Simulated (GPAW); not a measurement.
# Second-order optical response of GaAs

How strongly does GaAs double the frequency of light?

Method: DFT, LDA, plane-wave PAW (GPAW data sets), scalar-relativistic, independent-particle second-harmonic generation, in GPAW 26.7.0.

## (1) Starting point

The structure is cubic, space group F-43m (No. 216). The conventional cell has a = 5.654 Å, b = 5.654 Å, c = 5.654 Å, α = 90.00°, β = 90.00°, γ = 90.00°. Nearest to As lie 4 Ga at 2.45 Å. Nearest to Ga lie 4 As at 2.45 Å. Farther neighbours are not listed.

## (2) Ground state

First the ground state: is it a metal or has it a gap?

This step: DFT, LDA, plane-wave PAW (GPAW data sets), scalar-relativistic, ground state (GPAW 26.7.0).

The input, gs.py:

```python
from ase import Atoms
from ase.dft.bandgap import bandgap
from gpaw import GPAW, PW, FermiDirac

atoms = Atoms(['As', 'Ga'],
              cell=[[0.000000000000, 2.826850000000, 2.826850000000],
                    [2.826850000000, 0.000000000000, 2.826850000000],
                    [2.826850000000, 2.826850000000, 0.000000000000]],
              scaled_positions=[[0.750000000000, 0.750000000000, 0.750000000000],
                                [0.000000000000, 0.000000000000, 0.000000000000]],
              pbc=[True, True, True])
atoms.calc = GPAW(mode=PW(500), xc='LDA', kpts={'size': (7, 7, 7), 'gamma': True},
                  occupations=FermiDirac(0.05), maxiter=150, txt='gs.txt')
print('energy (eV)', atoms.get_potential_energy())
print('Fermi level (eV)', atoms.calc.get_fermi_level())
print('valence electrons', atoms.calc.get_number_of_electrons())
print('gap (eV)', bandgap(atoms.calc, output=None)[0])
print('direct gap (eV)', bandgap(atoms.calc, direct=True, output=None)[0])
atoms.calc.write('gs.gpw')
```

Launch:

```sh
OMP_NUM_THREADS=1 python gs.py
```

Numbers of over 12 decimals in the logs are rounded to 6 here.

What it wrote:

```text
__  _  _
 | _ |_)|_||  |
 |__||  | ||/\| - 26.7.0

Versions:
  Python: 3.12.14
  ASE:    3.29.0
  Numpy:  2.5.5
  Scipy:  1.18.1
  Libxc:  7.0.0

Input parameters:
  mode=PW(ecut=500.0),
  kpts=MonkhorstPack(size=(7, 7, 7), gamma=True),
  maxiter=150,
  occupations=Occupations(name='fermi-dirac', width=0.05, fixmagmom=False),
  xc=XC(name='LDA')

Diagonalizing LCAO Hamiltonian
Converting LCAO to pw mode

[...]
|          1 |         4.613 |     1.970 |
|          2 |         4.613 |     1.970 |
[...]
|          6 |         8.336 |     0.000 |
|          7 |         8.336 |     0.000 |

Gap: 0.361 eV
Transition (v -> c):
  (s=0, k=0, n=3, [0.00, 0.00, 0.00]) -> (s=0, k=0, n=4, [0.00, 0.00, 0.00])
No difference between direct/indirect transitions

--- standard output ---
energy (eV) -9.602903
Fermi level (eV) 4.822541
valence electrons 8.0
gap (eV) 0.361257
direct gap (eV) 0.361257
[key lines of the parts left out:]
Converged in 8 steps
Free energy:      -9.602965
dipole moment: (-11.038551, -11.038551, -11.038551)  # |e|*Ang
```

Elapsed: 3.6 s, on 1 thread of Arm Neoverse V2, shared host; peak memory 0.13 GiB.

This step gave:

```
energy                 : -9.603 eV
Fermi energy           : 4.823 eV
gap on the k-mesh      : 0.3613 eV
direct gap on the mesh : 0.3613 eV
electrons              : 8
```

There is a gap, 0.36 eV on this mesh (points off the mesh can give less).

## (3) Momentum matrix elements

First the matrix elements, on the mesh without point-group folding.

This step: DFT, LDA, plane-wave PAW (GPAW data sets), scalar-relativistic, bands at fixed density, momentum matrix elements (GPAW 26.7.0).

The input, nlo.py:

```python
from ase.dft.bandgap import bandgap
from gpaw import GPAW, FermiDirac
from gpaw.nlopt.matrixel import make_nlodata

calc = GPAW('gs.gpw').fixed_density(kpts={'size': (10, 10, 10), 'gamma': False}, nbands=20, convergence={'bands': 14},
                                    occupations=FermiDirac(0.001), symmetry={'point_group': False, 'time_reversal': True}, txt='nlo.txt')
print('gap (eV)', bandgap(calc, output=None)[0])
print('direct gap (eV)', bandgap(calc, direct=True, output=None)[0])
print('top band over the Fermi level (eV)', min(calc.get_eigenvalues(kpt=k)[13] for k in range(len(calc.get_ibz_k_points()))) - calc.get_fermi_level())
calc.write('nlo.gpw', mode='all')
make_nlodata('nlo.gpw', ni=0, nf=14).write('mml.npz')
```

Launch:

```sh
OMP_NUM_THREADS=1 python nlo.py
```

What it wrote:

```text
Diagonalizing LCAO Hamiltonian
Converting LCAO to pw mode
convergence criteria:
- Maximum integral of absolute [eigenst]ate change: 4e-08 eV^2 / valence electron
maximum number of iterations: 150

SCF iterations
|iter     |      energy | eigst |  dens |
|iter:   1||             | +2.39 |       |
|iter:   2||             | +0.93 |       |
|iter:   3||             | -1.48 |       |
|iter:   4||             | -3.29 |       |
|iter:   5||             | -5.24 |       |
|iter:   6||             | -6.75 |       |
|iter:   7||             | -7.81c|       |
SCF steps: 7
  __  _  _
[...]
Versions:
  Python: 3.12.14
  ASE:    3.29.0
  Numpy:  2.5.5
  Scipy:  1.18.1
  Libxc:  7.0.0

Input parameters:
  mode=PW(ecut=500.0),
  convergence={'bands': 14},
  gpts=array([21, 21, 21]),
  kpts=MonkhorstPack(size=(10, 10, 10), gamma=False),
  maxiter=150,
  nbands=20,
  occupations=Occupations(name='fermi-dirac', width=0.001, fixmagmom=False),
  parallel={},
  symmetry=Symmetry(point_group=False),
  xc=XC(name='LDA')

--- standard output ---
gap (eV) 0.954874
direct gap (eV) 0.961729
top band over the Fermi level (eV) 11.647104
At least 0.01 GB of memory is required on master.
Calculating momentum matrix elements for spin channel 0.
4.540086s |----------------------------------------| Time: 2.203s
```

Elapsed: 2.2 min, on 1 thread; peak memory 0.49 GiB.

Read-outs, printed or worked out from the files:

```
direct gap on the mesh : 0.9617 eV
```

## (4) Second-harmonic generation

χ(2) couples two photons to one and vanishes in a crystal with a centre of inversion.

This step: DFT, LDA, plane-wave PAW (GPAW data sets), scalar-relativistic, independent-particle second-harmonic generation (GPAW 26.7.0).

The input, shg.py:

```python
import numpy as np
from gpaw.mpi import world
from gpaw.nlopt.basic import NLOData
from gpaw.nlopt.shg import get_shg

nlodata = NLOData.load('mml.npz', comm=world)
w = np.linspace(0.05, 6, 121)
for pol in ['xyz']:
    x = get_shg(nlodata, freqs=w, eta=0.1, pol=pol, eshift=0, gauge='lg', out_name=f'shg_{pol}.npy')
    np.savetxt(f'shg_{pol}.txt', np.c_[w, x[1].real * 1e12, x[1].imag * 1e12], fmt='%.5g', header='eV, Re and Im chi(2) in pm/V')
```

Launch:

```sh
OMP_NUM_THREADS=1 python shg.py
```

What it wrote:

```text

--- standard output ---
Calculating SHG spectrum (in 1 cores).
Calculation in the lg gauge for element xyz.
At least 26.92 MB of memory is required.
11.587858s |----------------------------------------| Time: 5.730s
```

Elapsed: 6.4 s, on 1 thread; peak memory 0.1 GiB.

Read-outs, printed or worked out from the files:

| Property | Result |
| --- | --- |
| largest chi(2) component at low energy | 579.8 pm/V |
| largest chi(2) at a resonance | 1095 pm/V |

Sum at mesh points, not converged in k. The |χ(2)(−2ω;ω,ω)|, xyz by pump photon energy:

| pump photon energy (eV) | \|χ(2)(−2ω;ω,ω)\|, xyz (pm/V) |
| --- | --- |
| 0.2 | 651 |
| 0.4 | 1006 |
| 0.6 | 465 |
| 0.8 | 361 |
| 1.0 | 361 |
| 1.2 | 706 |
| 1.4 | 668 |
| 1.6 | 668 |
| 1.8 | 291 |
| 2.0 | 507 |
| 2.2 | 372 |
| 2.4 | 344 |
| 2.6 | 424 |
| 2.8 | 253 |
| 3.0 | 127 |
| 3.2 | 188 |
| 3.4 | 73.9 |
| 3.6 | 65.4 |
| 3.8 | 141 |
| 4.0 | 189 |
| 4.2 | 224 |
| 4.4 | 238 |
| 4.6 | 63.7 |
| 4.8 | 29.2 |
| 5.0 | 45.8 |
| 5.2 | 20.4 |
| 5.4 | 46.9 |
| 5.6 | 5.59 |
| 5.8 | 31.4 |
| 6.0 | 16.2 |

## (5) Shift current

The shift current is the intrinsic part of the bulk photovoltaic effect.

This step: DFT, LDA, plane-wave PAW (GPAW data sets), scalar-relativistic, independent-particle shift current (GPAW 26.7.0).

The input, shift.py:

```python
import numpy as np
from gpaw.mpi import world
from gpaw.nlopt.basic import NLOData
from gpaw.nlopt.shift import get_shift

nlodata = NLOData.load('mml.npz', comm=world)
w = np.linspace(0.0, 8, 121)
for pol in ['xyz']:
    x = get_shift(nlodata, freqs=w, eta=0.2, pol=pol, eshift=0, Etol=0.01, out_name=f'shift_{pol}.npy')
    np.savetxt(f'shift_{pol}.txt', np.c_[w, x[1].real * 1e6], fmt='%.5g', header='eV, sigma in uA/V^2')
```

Launch:

```sh
OMP_NUM_THREADS=1 python shift.py
```

What it wrote:

```text

--- standard output ---
Calculating shift current (in 1 cores).
Calculation for element xyz.
At least 26.92 MB of memory is required.
0.895619s |----------------------------------------| Time: 0.334s
```

Wall time 1.1 s (1 thread); peak memory 0.1 GiB.

This step gave:

- largest shift conductivity in size: 50.25 uA/V²

Sum at mesh points, not converged in k. Shift-current conductivity, xyz against photon energy:

photon energy (eV), shift-current conductivity, xyz (uA/V²) and a bar:
```
     0.00        0.0 
     0.25        0.6 
     0.50        1.7 #
     0.75        4.6 ###
     1.00        9.1 ######
     1.25        5.6 ###
     1.50        7.8 #####
     1.75       17.1 ###########
     2.00       18.7 ############
     2.25       21.5 #############
     2.50       26.5 #################
     2.75       22.6 ##############
     3.00       18.2 ###########
     3.25        6.2 ####
     3.50       29.5 ##################
     3.75       41.3 ##########################
     4.00       47.8 ##############################
     4.25       48.2 ##############################
     4.50       42.2 ##########################
     4.75       33.5 #####################
     5.00       25.9 ################
     5.25       21.9 ##############
     5.50       19.8 ############
     5.75       18.5 ###########
     6.00       18.6 ############
     6.25       15.3 #########
     6.50       11.9 #######
     6.75       10.8 #######
     7.00        9.0 ######
     7.25        8.9 ######
     7.50        7.3 #####
     7.75        6.0 ####
     8.00        6.2 ####
```

## (6) Scissors in SHG of 1 eV

A scissors shift moves all empty bands up rigidly, as a cheap stand-in for the quasiparticle correction.

This step: DFT, LDA, plane-wave PAW (GPAW data sets), scalar-relativistic, independent-particle second-harmonic generation (GPAW 26.7.0).

The input, shg.py:

```python
import numpy as np
from gpaw.mpi import world
from gpaw.nlopt.basic import NLOData
from gpaw.nlopt.shg import get_shg

nlodata = NLOData.load('mml.npz', comm=world)
w = np.linspace(0.05, 6, 121)
for pol in ['xyz']:
    x = get_shg(nlodata, freqs=w, eta=0.1, pol=pol, eshift=1, gauge='lg', out_name=f'shg_{pol}.npy')
    np.savetxt(f'shg_{pol}.txt', np.c_[w, x[1].real * 1e12, x[1].imag * 1e12], fmt='%.5g', header='eV, Re and Im chi(2) in pm/V')
```

Launch:

```sh
OMP_NUM_THREADS=1 python shg.py
```

What it wrote:

```text

--- standard output ---
Calculating SHG spectrum (in 1 cores).
Calculation in the lg gauge for element xyz.
At least 26.92 MB of memory is required.
11.753321s |----------------------------------------| Time: 5.756s
```

The job ended after 6.5 s (1 thread; peak memory 0.1 GiB).

Read-outs, printed or worked out from the files:

```
largest chi(2) component at low energy : 197.9 pm/V
largest chi(2) at a resonance          : 537.6 pm/V
```

The |χ(2)(−2ω;ω,ω)|, xyz by pump photon energy:

| pump photon energy (eV) | \|χ(2)(−2ω;ω,ω)\|, xyz (pm/V) |
| --- | --- |
| 0.25 | 207 |
| 0.50 | 242 |
| 0.75 | 344 |
| 1.00 | 471 |
| 1.25 | 296 |
| 1.50 | 407 |
| 1.75 | 523 |
| 2.00 | 266 |
| 2.25 | 434 |
| 2.50 | 442 |
| 2.75 | 155 |
| 3.00 | 461 |
| 3.25 | 354 |
| 3.50 | 99.5 |
| 3.75 | 57.5 |
| 4.00 | 91.1 |
| 4.25 | 94.8 |
| 4.50 | 95.5 |
| 4.75 | 231 |
| 5.00 | 201 |
| 5.25 | 68.7 |
| 5.50 | 71.5 |
| 5.75 | 9.74 |
| 6.00 | 35.6 |

The low-energy χ(2) xyz goes from 580 to 198 pm/V, at about the same cost with the bands' step included (this step alone took 6.5 s, against 6.4 s).

## (7) Summary of results

```
largest chi(2) component at low energy (second-harmonic generation, xyz) : 580 pm/V
largest shift conductivity in size (shift current)                       : 50.3 uA/V²
largest chi(2) component at low energy (scissors in SHG of 1 eV, xyz)    : 198 pm/V
```

χ(2) at low energy, read on the largest component that both runs hold, moves in “scissors in SHG of 1 eV” (-66 %). The largest component at low energy is 580 pm/V; the highest resonance of the components run reaches 1095 pm/V on the program's fine grid, a height that hangs on mesh and broadening. Heights and fine structure depend on the k-mesh and the broadening typed. These are independent-particle sums without local fields or excitons; the scissors shift is typed, and χ(2) falls as the gap grows.

[Machine, clock and banner lines and Python warnings are left out of the logs.]

[Logs are printed without paths, hosts, clocks, repeated set-up lines and the standing remarks that a program may print on its own settings, such as how far it seeks lower states.]

[Hosts, paths, dates, database ids (printed as entryN), source tags and the programs' standing remarks are cut or masked in the printed files.]
